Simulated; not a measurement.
# SrZn2N2: complex band structure

How good a tunnel barrier is SrZn2N2, and along which direction does it leak most?

Main program and level: unnamed code; PBE DFT, plane waves, PAW files, in the first sound run; inputs show where later runs differ.

## Step 1: Set-up

It takes space group P-3m1 (No. 164, trigonal). The conventional cell has a = 3.573 Å, b = 3.573 Å, c = 6.279 Å, α = 90.00°, β = 90.00°, γ = 120.00°. Sr has 6 N at 2.69 Å nearest. Nearest to Zn lie 4 N at 2.15 to 2.23 Å. Nearest to N lie 4 Zn at 2.15 to 2.23 Å and 3 Sr at 2.69 Å. Farther neighbours and most contacts between anions are not listed.

As a file:

```cif
data_structure
_symmetry_space_group_name_H-M 'P-3m1'
_symmetry_Int_Tables_number 164
_cell_length_a 3.5732
_cell_length_b 3.5732
_cell_length_c 6.2788
_cell_angle_alpha 90.000
_cell_angle_beta 90.000
_cell_angle_gamma 120.000
_cell_volume 69.43
loop_
_atom_site_label
_atom_site_type_symbol
_atom_site_symmetry_multiplicity
_atom_site_Wyckoff_symbol
_atom_site_fract_x
_atom_site_fract_y
_atom_site_fract_z
_atom_site_occupancy
Sr1 Sr 1 b 0.00000 0.00000 0.50000 1
Zn1 Zn 2 d 0.66667 0.33333 0.12911 1
N1 N 2 d 0.66667 0.33333 0.77465 1
```

## Step 2: The bulk crystal and its band edges

The energy window and the wavevectors of the next steps follow from the band edges, so these are searched first, off the mesh as well.

input.yaml reads:

```yaml
crystal:
  lattice:
    - [3.5732364352, 0.0, 0.0]
    - [-1.7866182176, 3.0945135266, 0.0]
    - [0.0, 0.0, 6.278829]
  atoms:
    - { symbol: Sr, position: [0.0, 0.0, 0.5] }
    - { symbol: Zn, position: [0.6666666667, 0.3333333333, 0.129112] }
    - { symbol: Zn, position: [0.3333333333, 0.6666666667, 0.870888] }
    - { symbol: "N", position: [0.6666666667, 0.3333333333, 0.774653] }
    - { symbol: "N", position: [0.3333333333, 0.6666666667, 0.225347] }
kpoints:
  mp_grid: { grid: [7, 7, 4] }
  band_path: { path: [VBM, CBM], npoints: 30 }
scf:
  occupations: { method: fixed }
hamiltonian:
  xc: pbe
output:
  eigenvalues: true
```

On the command line:

```console
> dft run input.yaml --threads 2 --pin off --max-ram 4096MiB --backend cpu --events-out ev --progress --plain --runs-dir out
```

Numbers of over 12 decimals in the logs are rounded to 6 here.

Output:

```text
Engine: dft, aarch64-unknown-linux-gnu
Pseudopotentials: kind: paw
Pseudopotential: Sr, paw, valence charge 10, recommended cutoff 420 eV (normal), Sr.paw
Pseudopotential: Zn, paw, valence charge 12, recommended cutoff 420 eV (normal), Zn.paw
Pseudopotential: N, paw, valence charge 5, recommended cutoff 420 eV (normal), N.paw
Functional definition: PBE
  parameter kappa = 0.804
  parameter beta = 0.066725
  exchange = pbe_x(kappa = kappa, mu = beta*pi^2/3)
  correlation = pbe_c(beta = beta)
Crystal: 5 atoms, lattice volume = 69.428 Å³
Basis set: ecut = 420 eV, 1323 PW (Γ)
Bands: 27, of which v1, the nominal top of the filled ones, is band 22 counted from 1 (21 counted from 0)
Symmetry: 12 space group operations
Space group: P-3m1 (ITA 164), of the structure as read, at distance tolerance 4.1e-5 Å
k-points: 28 of 196
Non-local potential: Sr, projectors of the file, l = 0: 3, l = 1: 2, l = 2: 2
Non-local potential: Zn, projectors of the file, l = 0: 2, l = 1: 2, l = 2: 3, l = 3: 1
Non-local potential: N, projectors of the file, l = 0: 2, l = 1: 2, l = 2: 1
PAW form: soft (Blöchl's): semilocal exchange-correlation on the pseudo side does not see the compensation charge
PAW one-centre angular grid: Sr, 110 points (default); XC on 64 Gauss nodes
PAW one-centre angular grid: Zn, 590 points (default); XC on 64 Gauss nodes
PAW one-centre angular grid: N, 110 points (default); XC on 64 Gauss nodes
Initial density: superposition of atomic densities (neutral atoms: chi_scale 0, normalization atom), corrected by the library's trained network
Initial wavefunctions: pseudopotential atomic-orbital guess
Functional: x = pbe(κ = 0.804, μ = 0.219515), c = pbe(β = 0.066725)
SCF iter   1: F=—  HF=-10951.585318 eV  |F-HF|=—  |Δ(HF+E_count)|=         —  Δρ=1.60e-3  dr2=3.03e-3  ethr=1.77e-3  ⟨swp⟩=5.0  Hψ=3319  notcnv=0  defer=69
preconditioner: auto → Resta (q_TF=auto, 2.529 Å⁻¹)  ε∞=7.1  [insulator: Δε(μ)=0.429 eV  Ē_g=11.696 eV  n_scr=22 (ndim 8)  ℏωp=28.9 eV  f_vac=0.001  ε∞_Penn≈7.1]
SCF iter   2: F=—  HF=-10951.587062 eV  |F-HF|=—  |Δ(HF+E_count)|=   1.74e-3  Δρ=9.44e-4  dr2=5.71e-4  ethr=6.88e-6  ⟨swp⟩=2.4  Hψ=1637  notcnv=0  defer=84
SCF iter   3: F=—  HF=-10951.587131 eV  |F-HF|=—  |Δ(HF+E_count)|=   6.82e-5  Δρ=4.39e-4  dr2=9.67e-5  ethr=1.30e-6  ⟨swp⟩=2.1  Hψ=1028  notcnv=0  defer=83
SCF iter   4: F=—  HF=-10951.587164 eV  |F-HF|=—  |Δ(HF+E_count)|=   3.36e-5  Δρ=2.00e-4  dr2=3.21e-5  ethr=2.20e-7  ⟨swp⟩=2.2  Hψ=1244  notcnv=0  defer=67
SCF iter   5: F=—  HF=-10951.587172 eV  |F-HF|=—  |Δ(HF+E_count)|=   7.68e-6  Δρ=1.04e-4  dr2=4.84e-6  ethr=7.30e-8  ⟨swp⟩=2.0  Hψ=1172  notcnv=0  defer=76
SCF iter   6: F=—  HF=-10951.587172 eV  |F-HF|=—  |Δ(HF+E_count)|=   5.04e-7  Δρ=4.30e-5  dr2=1.12e-6  ethr=1.10e-8  ⟨swp⟩=2.0  Hψ=1176  notcnv=0  defer=77
SCF iter   7: F=—  HF=-10951.587172 eV  |F-HF|=—  |Δ(HF+E_count)|=   1.11e-7  Δρ=2.08e-5  dr2=2.72e-7  ethr=2.54e-9  ⟨swp⟩=2.0  Hψ=1120  notcnv=0  defer=78
SCF iter   8: F=-10951.587172 eV  HF=-10951.587172 eV  |F-HF|=2.01e-8  |Δ(HF+E_count)|=   3.91e-8  Δρ=6.34e-6  dr2=3.11e-8  ethr=2.27e-10  ⟨swp⟩=10.5  Hψ=3614  notcnv=0
SCF 1 converged in 8 iterations: F = -10951.587172 eV  dr2 = 3.11e-8
  greatest PAW one-centre occupation: 0.987 electrons in one spin orbital (limit 2), on the Sr atom at site 0 (counted from 0), in its partial waves of l = 0
NSCF: frozen V_eff on 34 k-points
NSCF: frozen V_eff on 34 k-points
[...]
SCF converged after 8 iterations
Free energy (F): -10951.587172 eV
Harris-Foulkes:  -10951.587172 eV  (|F-HF|=2.01e-8)
Internal energy: -10951.587172 eV  (E = F + TS)
E sigma→0 (E₀):  -10951.587172 eV
Fermi energy:    10.009357 eV
--- Per-component energies (eV) ---
  E_band       = 73.285450
  E_kinetic    = 765.215162
  E_local      = -4399.739002  (includes V_loc(G=0)·N_el)
  E_nonlocal   = 1522.399410
  E_hartree    = 1738.588807
  E_xc         = -568.803016
  E_vxc        = -420.126236  (∫ρ·V_xc dr)
  E_paw        = -6604.021971  (= ΣΔE_a)
  E_vpaw       = -871.652170  (= ΣTr[D̂ρ^β])
  E_aug_tail   = -0.000606  (compensation charges beyond the density's cutoff)
  E_ewald      = -3405.225957
  E_smearing   = -0.000000  (= −TS)
  E_closure    = 0.000000  (closes the sum)
  Σ components = -10951.587172   (vs F -10951.587172, Δ=0.00e0)
--- Band table (eV; the first three rows and the last of 28) ---
  k-point 0: bands = [... 18 lower, 9.0791, 9.8898, 10.0094, 10.0094, 10.4442, 12.8462, 13.6474, 15.3272, ... 1 higher]
  k-point 1: bands = [... 18 lower, 9.1936, 9.1936, 9.8480, 9.8480, 11.4272, 12.6752, 13.6856, 15.2412, ... 1 higher]
  k-point 2: bands = [... 18 lower, 9.4555, 9.4555, 9.5405, 9.5405, 12.2853, 12.3665, 13.5998, 15.1613, ... 1 higher]
  k-point 27: bands = [... 18 lower, 6.7787, 8.0672, 8.1233, 8.6816, 13.5231, 14.2451, 15.1213, 15.9977, ... 1 higher]
```

Elapsed: 8.6 s, on 2 threads of Arm Neoverse N1, shared host; peak memory 0.33 GiB.

This step gave:

* free energy: -10951.5872 eV
* Fermi energy: 10.01 eV
* gap on the k-mesh: 0.4349 eV
* gap on path: 0.4349 eV, by band count; negative where bands overlap
* direct gap on path: 0.4349 eV
* edge places on path: 0, 0 1/A along the path

Levels at VBM (eV): -6.64, -6.64, -6.55, -6.55, -6.27, -6.06, -6.06, -5.94, -5.65, -5.65, -4.85, -0.93, -0.93, -0.12, 0.00, 0.00, 0.43, 2.84, 3.64, 5.32, 5.32.

The searched edges give 0.435 eV, as on the mesh.

## Step 3: Complex bands, plane (100), k-mesh 7×4×7

This step: PBE DFT, plane waves, PAW files; complex bands by layer matching along the plane's normal.

The same crystal is laid in a cell whose first two vectors span the (100) plane (indices of the standard conventional cell, whose axes can be ordered otherwise than in the bulk input). At fixed energy and wavevector in the plane the solver finds all kz, real and complex. A few wavevectors are listed, (0, 0) and (0.5, 0) in units of the plane's reciprocal vectors; the slowest state needn't be among them.

input.yaml reads:

```yaml
crystal:
  lattice:
    - [3.5732364352, 0.0, 0.0]
    - [0.0, 6.278829, 0.0]
    - [1.7866182176, 0.0, 3.0945135266]
  atoms:
    - { symbol: Sr, position: [0.0, 0.5, 0.0] }
    - { symbol: Zn, position: [0.6666666667, 0.870888, 0.6666666667] }
    - { symbol: Zn, position: [0.3333333333, 0.129112, 0.3333333333] }
    - { symbol: "N", position: [0.6666666667, 0.225347, 0.6666666667] }
    - { symbol: "N", position: [0.3333333333, 0.774653, 0.3333333333] }
kpoints:
  mp_grid: { grid: [7, 4, 7] }
scf:
  occupations: { method: fixed }
hamiltonian:
  xc: pbe
output:
  eigenvalues: true
  transmission:
    leads: [[0, 0]]
    kpoints: [[0.0, 0.0], [0.5, 0.0]]
    e_range: [-1.0, 1.43]
    de: 0.05
```

Output:

```text
[...]
Crystal: 5 atoms, lattice volume = 69.428 Å³
Basis set: ecut = 420 eV, 1323 PW (Γ)
Bands: 27, of which v1, the nominal top of the filled ones, is band 22 counted from 1 (21 counted from 0)
Symmetry: 12 space group operations
[...]
k-points: 28 of 196
[...]
SCF iter   1: F=—  HF=-10951.585272 eV  |F-HF|=—  |Δ(HF+E_count)|=         —  Δρ=1.60e-3  dr2=3.05e-3  ethr=1.77e-3  ⟨swp⟩=5.0  Hψ=3317  notcnv=0  defer=68
[...]
SCF iter   8: F=-10951.587172 eV  HF=-10951.587172 eV  |F-HF|=1.05e-8  |Δ(HF+E_count)|=   7.03e-8  Δρ=6.10e-6  dr2=2.56e-8  ethr=2.27e-10  ⟨swp⟩=10.4  Hψ=3602  notcnv=0
SCF 1 converged in 8 iterations: F = -10951.587172 eV  dr2 = 2.56e-8
[...]
transmission: 5 of 10 steps passed
transmission: 10 of 10 steps passed
SCF converged after 8 iterations
Free energy (F): -10951.587172 eV
[...]
Internal energy: -10951.587172 eV  (E = F + TS)
E sigma→0 (E₀):  -10951.587172 eV
Fermi energy:    10.009339 eV
[...]
--- Band table (eV; the first three rows and the last of 28) ---
  k-point 0: bands = [... 18 lower, 9.0791, 9.8898, 10.0093, 10.0093, 10.4442, 12.8462, 13.6474, 15.3272, ... 1 higher]
  k-point 1: bands = [... 18 lower, 8.7304, 8.9121, 9.6323, 9.7430, 11.6305, 13.1840, 14.0095, 15.3792, ... 1 higher]
  k-point 2: bands = [... 18 lower, 7.7272, 8.5032, 9.0210, 9.2310, 12.6229, 12.9680, 15.1432, 16.1660, ... 1 higher]
  k-point 27: bands = [... 18 lower, 6.7787, 8.0672, 8.1233, 8.6816, 13.5231, 14.2451, 15.1213, 15.9976, ... 1 higher]
--- Transmission ---
  basis      : 191 plane waves across, 5 finite elements along
  points     : 2, as listed
  energies   : 49 from -1.000000 to 1.400000 eV about the Fermi level, 0.050000 eV apart; the leads are filled to 0.217455 eV, and channels, transmission and decay are at 0.200000 eV
  crystal 0  : Sr1Zn2N2, at the sites [0, 0], period 3.0945 Å: whole cells are its period
    offset         : up to 0.0000 Å between an atom of the period and one for which it stands
    channels       : 0.000000e0 a spin
    conductance    : none, the energies end too early or step too widely for 300 K: set another output.transmission.e_range or a lower de, or, where they end at an eighth of basis.ecutwfc, a higher one
    slowest decay  : 0.0432 /Å at (0.0000, 0.0000)
```

It took 65 s on 2 threads; peak memory 0.52 GiB; 77 s of CPU time.

This step gave:

```
level to which the leads are filled                       : 0.2175 eV from the Fermi level
decay constant at the filling level, zone centre          : 0.04315 Å⁻¹
decay constant at the filling level, slowest listed point : 0.0432 Å⁻¹
```

K parallel (0, 0); values up to 1.5 1/Å, a degenerate pair printed once or twice; energies at which all values exceed this have no row. Table of Im kz of the slowest decaying states by energy, zero at the highest filled level on the SCF mesh:

| energy (eV) | decay 1 (Å⁻¹) | decay 2 (Å⁻¹) | decay 3 (Å⁻¹) | decay 4 (Å⁻¹) |
| --- | --- | --- | --- | --- |
| -1.000 | 0.503 | 0.753 | 0.834 | 0.970 |
| -0.900 | 0.0514 | 0.122 | 0.507 | 0.744 |
| -0.750 | 0.120 | 0.292 | 0.514 | 0.731 |
| -0.650 | 0.146 | 0.363 | 0.518 | 0.721 |
| -0.500 | 0.175 | 0.451 | 0.523 | 0.708 |
| -0.400 | 0.189 | 0.506 | 0.526 | 0.698 |
| -0.300 | 0.199 | 0.529 | 0.569 | 0.689 |
| -0.150 | 0.205 | 0.532 | 0.644 | 0.675 |
| -0.050 | 0.178 | 0.533 | 0.651 | 0.665 |
| 0.000 | 0.00532 | 0.0175 | 0.201 | 0.534 |
| 0.100 | 0.0365 | 0.165 | 0.234 | 0.534 |
| 0.200 | 0.0432 | 0.228 | 0.259 | 0.534 |
| 0.300 | 0.0401 | 0.273 | 0.279 | 0.533 |
| 0.450 | 0.302 | 0.324 | 0.529 | 0.617 |
| 0.550 | 0.314 | 0.352 | 0.526 | 0.608 |
| 0.700 | 0.328 | 0.386 | 0.518 | 0.595 |
| 0.800 | 0.336 | 0.405 | 0.510 | 0.586 |
| 0.900 | 0.341 | 0.422 | 0.501 | 0.578 |
| 1.050 | 0.334 | 0.360 | 0.444 | 0.482 |
| 1.150 | 0.328 | 0.371 | 0.456 | 0.465 |
| 1.300 | 0.321 | 0.380 | 0.434 | 0.473 |
| 1.400 | 0.317 | 0.383 | 0.408 | 0.482 |

K parallel (0, 0). Table of Re kz of states that move upwards by energy, zero at the highest filled level on the SCF mesh:

| energy (eV) | channel 1 (Å⁻¹) | channel 2 (Å⁻¹) | channel 3 (Å⁻¹) | channel 4 (Å⁻¹) | channel 5 (Å⁻¹) |
| --- | --- | --- | --- | --- | --- |
| -1.000 | -0.734 | -0.585 | -0.232 | -0.184 | -0.0773 |
| -0.900 | -0.658 | -0.541 | -0.212 | - | - |
| -0.800 | -0.593 | -0.497 | -0.192 | - | - |
| -0.700 | -0.534 | -0.452 | -0.172 | - | - |
| -0.600 | -0.478 | -0.405 | -0.152 | - | - |
| -0.500 | -0.423 | -0.356 | -0.132 | - | - |
| -0.400 | -0.368 | -0.303 | -0.112 | - | - |
| -0.350 | -0.339 | -0.274 | -0.102 | - | - |
| -0.250 | -0.279 | -0.206 | -0.0803 | - | - |
| -0.150 | -0.211 | -0.101 | -0.0572 | - | - |
| -0.050 | -0.118 | -0.0301 | - | - | - |
| 0.000 | - | - | - | - | - |
| 0.050 | - | - | - | - | - |
| 0.150 | - | - | - | - | - |
| 0.250 | - | - | - | - | - |
| 0.350 | - | - | - | - | - |
| 0.450 | 0.0166 | - | - | - | - |
| 0.550 | 0.0507 | - | - | - | - |
| 0.650 | 0.0756 | - | - | - | - |
| 0.750 | 0.0987 | - | - | - | - |
| 0.800 | 0.110 | - | - | - | - |
| 0.900 | 0.132 | - | - | - | - |
| 1.000 | 0.154 | - | - | - | - |
| 1.100 | 0.176 | - | - | - | - |
| 1.200 | 0.198 | - | - | - | - |
| 1.300 | 0.220 | - | - | - | - |
| 1.400 | 0.242 | - | - | - | - |

K parallel (0.5, 0); values up to 1.5 1/Å, a degenerate pair printed once or twice; energies at which all values exceed this have no row. The Im kz of the slowest decaying states by energy, zero at the highest filled level on the SCF mesh:

| energy (eV) | decay 1 (Å⁻¹) | decay 2 (Å⁻¹) | decay 3 (Å⁻¹) | decay 4 (Å⁻¹) |
| --- | --- | --- | --- | --- |
| -1.000 | 0.0857 | 0.254 | 0.375 | 0.814 |
| -0.900 | 0.188 | 0.262 | 0.426 | 0.811 |
| -0.750 | 0.259 | 0.271 | 0.480 | 0.807 |
| -0.650 | 0.277 | 0.290 | 0.507 | 0.805 |
| -0.500 | 0.283 | 0.326 | 0.540 | 0.800 |
| -0.400 | 0.287 | 0.345 | 0.557 | 0.797 |
| -0.300 | 0.289 | 0.362 | 0.573 | 0.793 |
| -0.150 | 0.292 | 0.383 | 0.592 | 0.788 |
| -0.050 | 0.293 | 0.395 | 0.603 | 0.785 |
| 0.000 | 0.293 | 0.400 | 0.608 | 0.783 |
| 0.100 | 0.293 | 0.410 | 0.617 | 0.779 |
| 0.200 | 0.292 | 0.419 | 0.625 | 0.775 |
| 0.300 | 0.290 | 0.427 | 0.631 | 0.771 |
| 0.450 | 0.286 | 0.438 | 0.639 | 0.765 |
| 0.550 | 0.283 | 0.444 | 0.643 | 0.761 |
| 0.700 | 0.276 | 0.452 | 0.648 | 0.755 |
| 0.800 | 0.270 | 0.456 | 0.650 | 0.751 |
| 0.900 | 0.264 | 0.460 | 0.652 | 0.746 |
| 1.050 | 0.252 | 0.465 | 0.653 | 0.740 |
| 1.150 | 0.243 | 0.467 | 0.652 | 0.736 |
| 1.300 | 0.227 | 0.470 | 0.651 | 0.730 |
| 1.400 | 0.214 | 0.472 | 0.649 | 0.727 |

At the listed wavevectors the last open channel is at -0.05 eV and the next at +0.45 eV on the grid. At +0.20 eV, the grid energy nearest the filling level (the middle of the gap on the SCF mesh), the slowest state at the listed wavevectors decays with κ = 0.0432 Å⁻¹, its amplitude falling by e over 23 Å. Through 1 nm of this crystal that state's transmission falls by exp(−2 × 0.0432 Å⁻¹ × 10 Å) = 0.42.

## Step 4: Decay over the two-dimensional zone, plane (100), k-mesh 7×4×7

The listed points could miss the slowest state, so one energy near mid-gap is solved on a mesh of 16×8.

input.yaml, as its differences from that of step 3:

```diff
@@ -19,6 +19,2 @@
   eigenvalues: true
-  transmission:
-    leads: [[0, 0]]
-    kpoints: [[0.0, 0.0], [0.5, 0.0]]
-    e_range: [-1.0, 1.43]
-    de: 0.05
+  transmission: { leads: [[0, 0]], kmesh: [16, 8], e_range: [0.22, 0.23], de: 0.05 }
```

Output:

```text
[...]
Crystal: 5 atoms, lattice volume = 69.428 Å³
Basis set: ecut = 420 eV, 1323 PW (Γ)
Bands: 27, of which v1, the nominal top of the filled ones, is band 22 counted from 1 (21 counted from 0)
Symmetry: 12 space group operations
[...]
k-points: 28 of 196
[...]
SCF iter   1: F=—  HF=-10951.585272 eV  |F-HF|=—  |Δ(HF+E_count)|=         —  Δρ=1.60e-3  dr2=3.05e-3  ethr=1.77e-3  ⟨swp⟩=5.0  Hψ=3317  notcnv=0  defer=68
[...]
SCF iter   8: F=-10951.587172 eV  HF=-10951.587172 eV  |F-HF|=1.05e-8  |Δ(HF+E_count)|=   7.03e-8  Δρ=6.10e-6  dr2=2.56e-8  ethr=2.27e-10  ⟨swp⟩=10.4  Hψ=3602  notcnv=0
SCF 1 converged in 8 iterations: F = -10951.587172 eV  dr2 = 2.56e-8
[...]
transmission: 30 of 225 steps passed
transmission: 50 of 225 steps passed
[...]
transmission: 225 of 225 steps passed
SCF converged after 8 iterations
Free energy (F): -10951.587172 eV
[...]
Internal energy: -10951.587172 eV  (E = F + TS)
E sigma→0 (E₀):  -10951.587172 eV
Fermi energy:    10.009339 eV
[...]
--- Band table (eV; the first three rows and the last of 28) ---
  k-point 0: bands = [... 18 lower, 9.0791, 9.8898, 10.0093, 10.0093, 10.4442, 12.8462, 13.6474, 15.3272, ... 1 higher]
  k-point 1: bands = [... 18 lower, 8.7304, 8.9121, 9.6323, 9.7430, 11.6305, 13.1840, 14.0095, 15.3792, ... 1 higher]
  k-point 2: bands = [... 18 lower, 7.7272, 8.5032, 9.0210, 9.2310, 12.6229, 12.9680, 15.1432, 16.1660, ... 1 higher]
  k-point 27: bands = [... 18 lower, 6.7787, 8.0672, 8.1233, 8.6816, 13.5231, 14.2451, 15.1213, 15.9976, ... 1 higher]
--- Transmission ---
  basis      : 191 plane waves across, 5 finite elements along
  points     : 45, standing for a mesh of 16 x 8
  energies   : 1 from 0.220000 to 0.220000 eV about the Fermi level; the leads are filled to 0.217455 eV, and channels, transmission and decay are at 0.220000 eV
  crystal 0  : Sr1Zn2N2, at the sites [0, 0], period 3.0945 Å: whole cells are its period
[...]
channels       : 0.000000e0 a spin
    conductance    : none, crystal 0 has no channel at the energies, or these end too early or step too widely for 300 K: set another output.transmission.e_range or a lower de, or, where they end at an eighth of basis.ecutwfc, a higher one
    slowest decay  : 0.0433 /Å at (0.0000, 0.0000)
```

Run time: 65 s. Hardware: 2 threads; peak memory 0.51 GiB.

Numbers from this step:

```yaml
least_decay_constant_on_the_mesh: 0.0433 Å⁻¹
```

Slowest decay constant (1/Å; 0 where a channel is open) over k1 and k2. At 0.2200 eV from the Fermi level.

Ten even steps from '0' (0.043) to '9' (0.298):
```
9998766555667899
9999864444468999
9999764222467999
9998754202457899
9999764222467999
9999864444468999
9998766555667899
9988887767788889
```
Columns: k1 (b1) from -0.5 to 0.438; rows upwards: k2 (b2) from -0.5 to 0.375.

The least value on the mesh is 0.0433 Å⁻¹ at +0.22 eV. At that energy the listed points give about 0.0430 Å⁻¹ by interpolation, so the mesh holds no clearly slower state.

(Continued in part 2 of 3.)

[Logs are printed without paths, hosts, clocks, repeated set-up lines and the standing remarks that a program may print on its own settings, such as how far it seeks lower states.]

[Hosts, paths, dates, database ids (printed as entryN), source tags and the programs' standing remarks are cut or masked in the printed files.]
